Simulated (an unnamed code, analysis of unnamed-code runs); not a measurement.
# V_Cl in SrClF (P4/nmm), charge +1

One charge state (+1) of a vacancy in SrClF (P4/nmm), run in a cell of 108 host atoms with 1 Cl taken out.

Calculated with the unnamed code; plane-wave PAW DFT, LDA; relaxation and single points of a defect supercell at fixed charge in a uniform background.

## (1) Set-up

The cell holds 107 atoms: 36 Sr, 35 Cl and 36 F. Its edges and angles: a = 12.054 Å, b = 12.054 Å, c = 13.596 Å, α = 90.0°, β = 90.0°, γ = 90.0°. It derives from SrClF (space group P4/nmm). Nearest the centre at fractional (0.500, 0.333, 0.322): Sr50 at 3.00 Å, Sr72 at 3.03 Å, Sr37 at 3.03 Å, Sr84 at 3.03 Å, Sr49 at 3.03 Å, F58 at 3.15 Å, F95 at 3.15 Å, F47 at 3.15 Å. The cell carries charge +1.

The host's dielectric constants go in as inputs: (3.08, 3.08, 3.02) for the electrons alone, (7.75, 7.75, 7.61) with the ions, computed on the host (DFPT, PBEsol, on the LDA cell), and a cell off the functional's own equilibrium shifts the ionic part.

The cell's shortest repeat is 12.1 Å.

## (2) Relaxation, LDA

Random displacements of about 0.08 Å break the site symmetry at the start, so that the relaxation can reach a distorted minimum if there is one. Forces are taken at the zone centre alone. The cell holds 1 electron fewer than the neutral one, with a uniform background that keeps it neutral on the whole.

qp1.relax_smeared/input.yaml reads:

```yaml
crystal:
  lattice:
    - [4.01812889, 0.0, 0.0]
    - [0.0, 4.01812889, 0.0]
    - [0.0, 0.0, 6.79821378]
  atoms:
    - { symbol: Sr, position: [0.0, 0.5, 0.79805875] }
    - { symbol: Sr, position: [0.5, 0.0, 0.20194125] }
    - { symbol: Cl, position: [0.5, 0.0, 0.64389526] }
    - { symbol: Cl, position: [0.0, 0.5, 0.35610474] }
    - { symbol: F, position: [0.5, 0.5, 0.0] }
    - { symbol: F, position: [0.0, 0.0, 0.0] }
  supercell: [3, 3, 2]
  defects: [{ vacancy: 50 }]
total_charge: 1
basis:
  ecutwfc: 420
  xc_grid: 2
hamiltonian:
  xc: lda
kpoints:
  mp_grid: { grid: [1, 1, 1] }
scf:
  occupations: { method: fermi_dirac, width: 0.01 }
  max_iter: 60
output:
  forces: true
  charged_corrections: { epsilon: [3.08, 3.08, 3.02], static_epsilon: [7.75, 7.75, 7.61] }
relax:
  f_tol: 0.01
  max_steps: 80
  random_displacement: { amplitude: 0.08, seed: 7 }
checkpoint:
  write: "../qp1.relax_smeared.run"
  compress: false
  write_wavefunctions: true
  write_every: 100000
```

Started as:

```sh
$ dft run input.yaml --threads 4 --pin off --max-ram 15073MiB --backend cpu --events-out ev --progress --plain --runs-dir out
```

Numbers of over 12 decimals in the logs are rounded to 6 here.

The log of the run:

```text
[... repeated set-up lines and file paths are left out, and long positions are rounded to six places ...]
Engine: dft, aarch64-unknown-linux-gnu
Pseudopotentials: kind: paw
Pseudopotential: Sr, paw, valence charge 10, recommended cutoff 420 eV (normal), Sr.paw
Pseudopotential: Cl, paw, valence charge 7, recommended cutoff 420 eV (normal), Cl.paw
Pseudopotential: F, paw, valence charge 7, recommended cutoff 420 eV (normal), F.paw
Functional definition: SPW92
  exchange = slater_x
  correlation = pw_c
Crystal: 107 atoms, lattice volume = 1975.673 Å³
Basis set: ecut = 420 eV, 38661 PW (Γ), exchange–correlation on 162×162×192 points (8 copies of the dense FFT grid, shifted against one another)
Bands: 535, of which v1, the nominal top of the filled ones, is band 428 counted from 1 (427 counted from 0)
Symmetry: 1 space group operations
k-points: 1
Non-local potential: Sr, projectors of the file, l = 0: 3, l = 1: 2, l = 2: 2
Non-local potential: Cl, projectors of the file, l = 0: 2, l = 1: 2, l = 2: 2
Non-local potential: F, projectors of the file, l = 0: 2, l = 1: 2, l = 2: 1
PAW form: soft (Blöchl's): semilocal exchange-correlation on the pseudo side does not see the compensation charge
PAW frozen core: Sr, regenerated for the run's functional, and the local potential with it (the file was generated under x = pbe(κ = 0.804, μ = 0.219515), c = pbe(β = 0.066725))
PAW frozen core: Cl, regenerated for the run's functional, and the local potential with it (the file was generated under x = pbe(κ = 0.804, μ = 0.219515), c = pbe(β = 0.066725))
PAW frozen core: F, regenerated for the run's functional, and the local potential with it (the file was generated under x = pbe(κ = 0.804, μ = 0.219515), c = pbe(β = 0.066725))
PAW one-centre angular grid: Sr, 110 points (default); XC on 64 Gauss nodes
PAW one-centre angular grid: Cl, 110 points (default); XC on 64 Gauss nodes
PAW one-centre angular grid: F, 110 points (default); XC on 64 Gauss nodes
Initial density: superposition of atomic densities (neutral atoms scaled as one to the charged cell's electrons: chi_scale 0, normalization atom), corrected by the library's trained network
Initial wavefunctions: pseudopotential atomic-orbital guess
Functional: x = slater, c = lda
SCF iter   1: F=—  HF=-189377.637134 eV  |F-HF|=—  |Δ(HF+E_count)|=         —  Δρ=1.12e-2  dr2=2.18e0  ethr=1.77e-3  ⟨swp⟩=8.0  Hψ=2762  notcnv=0  defer=95
preconditioner: auto → Resta (q_TF=auto, 2.373 Å⁻¹)  ε∞=3.3  [insulator: Δε(μ)=3.548 eV  Ē_g=15.523 eV  σ=0.010 eV  W_gap=1.00  n_scr=454 (ndim 8)  ℏωp=23.4 eV  f_vac=0.010  D(μ)=0.00/eV (n_scr^D=0)  ε∞_Penn≈3.3]
SCF iter   2: F=—  HF=-189377.110004 eV  |F-HF|=—  |Δ(HF+E_count)|=   5.27e-1  Δρ=4.15e-3  dr2=2.90e-1  ethr=2.54e-4  ⟨swp⟩=3.0  Hψ=1022  notcnv=0  defer=99
SCF iter   3: F=—  HF=-189377.050659 eV  |F-HF|=—  |Δ(HF+E_count)|=   5.93e-2  Δρ=1.92e-3  dr2=8.86e-2  ethr=3.39e-5  ⟨swp⟩=3.0  Hψ=664  notcnv=0  defer=99
SCF iter   4: F=—  HF=-189377.034674 eV  |F-HF|=—  |Δ(HF+E_count)|=   1.60e-2  Δρ=4.14e-4  dr2=6.90e-3  ethr=1.04e-5  ⟨swp⟩=4.0  Hψ=810  notcnv=0  defer=99
SCF iter   5: F=—  HF=-189377.036306 eV  |F-HF|=—  |Δ(HF+E_count)|=   1.63e-3  Δρ=1.81e-4  dr2=9.18e-4  ethr=8.06e-7  ⟨swp⟩=3.0  Hψ=831  notcnv=0  defer=99
SCF iter   6: F=—  HF=-189377.040713 eV  |F-HF|=—  |Δ(HF+E_count)|=   4.41e-3  Δρ=2.19e-4  dr2=5.81e-4  ethr=1.07e-7  ⟨swp⟩=3.0  Hψ=933  notcnv=0  defer=99
SCF iter   7: F=—  HF=-189377.040629 eV  |F-HF|=—  |Δ(HF+E_count)|=   8.40e-5  Δρ=3.10e-5  dr2=1.77e-5  ethr=6.79e-8  ⟨swp⟩=2.0  Hψ=829  notcnv=0  defer=99
SCF iter   8: F=-189377.040641 eV  HF=-189377.040641 eV  |F-HF|=3.79e-7  |Δ(HF+E_count)|=   1.16e-5  Δρ=6.08e-6  dr2=8.86e-7  ethr=2.92e-10  ⟨swp⟩=3.0  Hψ=2127  notcnv=0
SCF 1 converged in 8 iterations: F = -189377.040641 eV  dr2 = 8.86e-7
  greatest PAW one-centre occupation: 0.987 electrons in one spin orbital (limit 2), on the Sr atom at site 89 (counted from 0), in its partial waves of l = 0
relax step   1: F+E_penalty+E_count = -189377.04064139 eV  Δ(F+E_penalty+E_count) = +0.000e0 eV  max|allowed force component| = 1.494e0 eV/Å  Δτ_max = 0.0000 Å  (8 SCF iters, dr2 threshold 2.50e-6 eV, accepted)
[... the SCF cycles and remarks between the steps are left out from here to the last step ...]
relax step   2: F+E_penalty+E_count = -189379.26092172 eV  Δ(F+E_penalty+E_count) = -2.220e0 eV  max|allowed force component| = 6.846e-1 eV/Å  Δτ_max = 0.1948 Å  (7 SCF iters, dr2 threshold 1.00e-4 eV, accepted)
relax step   3: F+E_penalty+E_count = -189379.66380887 eV  Δ(F+E_penalty+E_count) = -4.029e-1 eV  max|allowed force component| = 7.045e-2 eV/Å  Δτ_max = 0.1216 Å  (6 SCF iters, dr2 threshold 2.93e-5 eV, accepted)
relax step   4: F+E_penalty+E_count = -189379.66974722 eV  Δ(F+E_penalty+E_count) = -5.938e-3 eV  max|allowed force component| = 2.696e-2 eV/Å  Δτ_max = 0.0272 Å  (6 SCF iters, dr2 threshold 3.10e-7 eV, accepted)
SCF iter   1: F=—  HF=-189379.666407 eV  |F-HF|=—  |Δ(HF+E_count)|=         —  Δρ=1.65e-4  dr2=5.89e-4  ethr=4.85e-7  ⟨swp⟩=5.0  Hψ=1653  notcnv=0  defer=102
SCF iter   2: F=—  HF=-189379.666285 eV  |F-HF|=—  |Δ(HF+E_count)|=   1.22e-4  Δρ=7.38e-5  dr2=1.12e-4  ethr=6.88e-8  ⟨swp⟩=2.0  Hψ=884  notcnv=0  defer=102
SCF iter   3: F=—  HF=-189379.666207 eV  |F-HF|=—  |Δ(HF+E_count)|=   7.88e-5  Δρ=1.91e-5  dr2=5.10e-6  ethr=1.31e-8  ⟨swp⟩=2.0  Hψ=817  notcnv=0  defer=102
SCF iter   4: F=—  HF=-189379.670047 eV  |F-HF|=—  |Δ(HF+E_count)|=   3.84e-3  Δρ=1.09e-5  dr2=1.43e-6  ethr=5.95e-10  ⟨swp⟩=2.0  Hψ=823  notcnv=0  defer=102
SCF iter   5: F=-189379.670047 eV  HF=-189379.670047 eV  |F-HF|=8.56e-9  |Δ(HF+E_count)|=   3.26e-7  Δρ=1.57e-6  dr2=4.76e-8  ethr=1.17e-11  ⟨swp⟩=3.0  Hψ=2208  notcnv=0
SCF 5 converged in 5 iterations: F = -189379.670047 eV  dr2 = 4.76e-8
relax step   5: F+E_penalty+E_count = -189379.67004651 eV  Δ(F+E_penalty+E_count) = -2.993e-4 eV  max|allowed force component| = 5.133e-3 eV/Å  Δτ_max = 0.0048 Å  (5 SCF iters, accepted)
NSCF: frozen V_eff on 1 k-points
the band table was solved once a step of the walk had ended and its energy, with any forces and stress, was formed, with the checks that follow a solve (2348 applications of the Hamiltonian). They found nothing against the state; [...]
SCF converged after 5 iterations
Free energy (F): -189379.670047 eV
Harris-Foulkes:  -189379.670047 eV  (|F-HF|=8.56e-9)
Internal energy: -189379.670047 eV  (E = F + TS)
E sigma→0 (E₀):  -189379.670047 eV
Fermi energy:    7.591649 eV
--- Per-component energies (eV) ---
  E_band       = -3998.929614
  E_kinetic    = 21968.266538
  E_local      = -54392.227233  (includes V_loc(G=0)·N_el)
  E_nonlocal   = 11209.207809
  E_hartree    = 17468.303012
  E_xc         = -12759.981296
  E_vxc        = -13800.259630  (∫ρ·V_xc dr)
  E_paw        = -122135.883048  (= ΣΔE_a)
  E_vpaw       = -3920.602361  (= ΣTr[D̂ρ^β])
  E_aug_tail   = 0.076629  (compensation charges beyond the density's cutoff)
  E_ewald      = -50758.765606
  E_core_change = 21.333148  (= ΣΔE_core)
  E_smearing   = -0.000000  (= −TS)
  E_closure    = -0.000000  (closes the sum)
  E_deformation_potential = 15.353605  (in the stress; not in F)
  Σ components = -189379.670047   (vs F -189379.670047, Δ=0.00e0)
--- Forces (eV/Å), atoms counted from 1 ---
  atom   1  Sr    -0.00009787     0.00112099    -0.00154963
  atom   2  Sr     0.00079397     0.00026130     0.00122465
  [... 34 atoms left out ...]
  atom  37  Sr     0.00022690     0.00007693    -0.00107956
  [... 9 atoms left out ...]
  atom  47  F      0.00031318    -0.00014215     0.00064263
  [... 1 atom left out ...]
  atom  49  Sr     0.00059618    -0.00050005    -0.00035872
  atom  50  Sr     0.00018822     0.00007999    -0.00513428
  [... 7 atoms left out ...]
  atom  58  F     -0.00028193     0.00014062     0.00050687
  atom  59  F     -0.00036430     0.00037128     0.00110146
  [... 12 atoms left out ...]
  atom  72  Sr    -0.00034233     0.00040285    -0.00075633
  [... 2 atoms left out ...]
  atom  75  Cl     0.00000729    -0.00015191    -0.00017079
  [... 8 atoms left out ...]
  atom  84  Sr     0.00003178    -0.00004290    -0.00117020
  [... 10 atoms left out ...]
  atom  95  F      0.00056179    -0.00032184     0.00094148
  [... 12 atoms left out ...]
  max |Σ_I F_I| component: 1.68e-4 eV/Å
--- Charged-cell corrections in eV (Makov–Payne, q = +1.000 e, ε = [7.750, 7.750, 7.610]) ---
  F (periodic)     = -189379.670047  (uncorrected; the corrections below are reported, never added to it)
  E_corr1          = +0.210128  (monopole, q²α_M/2ε̄L, of the cell on which ε is isotropic)
  F Makov-Payne    = -189379.459918  (F + E_corr1; no measured alignment; for a localised charge, not one spread in a band: unchecked)
  no potential alignment in this run, which stands beside a crystal: run the host's input off dft write-host-input, and read the two finished runs by dft place-levels (neither reads a slab, a wire or a sheet, whose cell leaves a vacuum)
--- Band table (eV) ---
  k-point 0: bands = ["-26.5401", "-26.5241", "-26.5239", "-26.5125", [... 527 left out ...] "13.9914", "13.9953", "14.0025", "14.0254"]
--- Relaxed structure (5 steps of the walk, 5 accepted, 0 SCFs on fresh bases) ---
  F+E_penalty+E_count = -189379.67004651 eV   max|allowed force component| = 5.133e-3 eV/Å
  atoms:
    - { symbol: Sr, position: [0.000376, 0.166144, 0.399257] }
    - { symbol: Sr, position: [0.167035, -0.000301, 0.101184] }
    [... 34 atoms left out ...]
    - { symbol: Sr, position: [0.327393, 0.160037, 0.401232] }
    [... 9 atoms left out ...]
    - { symbol: F, position: [0.500372, 0.170686, 0.490710] }
    [... 1 atom left out ...]
    - { symbol: Sr, position: [0.327388, 0.506011, 0.401221] }
    - { symbol: Sr, position: [0.500374, 0.333031, 0.088448] }
    [... 7 atoms left out ...]
    - { symbol: F, position: [0.500373, 0.495356, 0.490712] }
    - { symbol: F, position: [0.338058, 0.333020, 0.490691] }
    [... 12 atoms left out ...]
    - { symbol: Sr, position: [0.673355, 0.160033, 0.401226] }
    [... 2 atoms left out ...]
    - { symbol: Cl, position: [0.657788, 0.175622, 0.184136] }
    [... 8 atoms left out ...]
    - { symbol: Sr, position: [0.673350, 0.506004, 0.401232] }
    [... 10 atoms left out ...]
    - { symbol: F, position: [0.662686, 0.333022, 0.490694] }
    [... 12 atoms left out ...]
```

Run time: 2.4 min. Hardware: 4 threads of Arm Neoverse V1, shared host; peak memory 3 GiB; 9.2 min of CPU time.

Step by step:

```tsv
step	energy less that of the first step (eV)	largest force component (eV/Å)
1	0.0000	1.4941
2	-2.2203	0.6846
3	-2.6232	0.0705
4	-2.6291	0.0270
5	-2.6294	0.0051
```

The atoms that moved most (Å, from the sites as typed, ahead of the random displacement, the mean shift of all atoms taken out):

```tsv
atom	dx	dy	dz	length
Cl40	0.112	0.112	0.083	0.178
Cl87	-0.112	-0.112	0.083	0.178
Cl75	-0.112	0.112	0.083	0.178
Cl51	0.112	-0.111	0.082	0.178
Sr50	0.000	0.000	-0.170	0.170
F59	0.052	0.000	-0.127	0.137
F95	-0.053	0.000	-0.127	0.137
F58	0.000	-0.052	-0.126	0.137
```

The largest force component ends at 0.0051 eV/Å, within the tolerance of 0.01 eV/Å. The energy fell by 2.63 eV, counted from the randomly displaced start.

The atoms nearest to the centre after the run:

```tsv
atom	distance (Å)
F59	3.012
F58	3.013
F47	3.018
F95	3.018
Sr49	3.134
Sr37	3.139
Sr84	3.140
Sr72	3.145
Sr50	3.175
```

[end of part 1 of 2]

[Logs are printed without paths, hosts, clocks, repeated set-up lines and the standing remarks that a program may print on its own settings, such as how far it seeks lower states.]

[Hosts, paths, dates, database ids (printed as entryN), source tags and the programs' standing remarks are cut or masked in the printed files.]

[A defect's name tells the site on which it was built; relaxed atoms can leave that site.]

[For some hosts the program warned that the k-mesh of the response run may be too coarse for force constants and the static dielectric constant; such warnings are not shown here.]
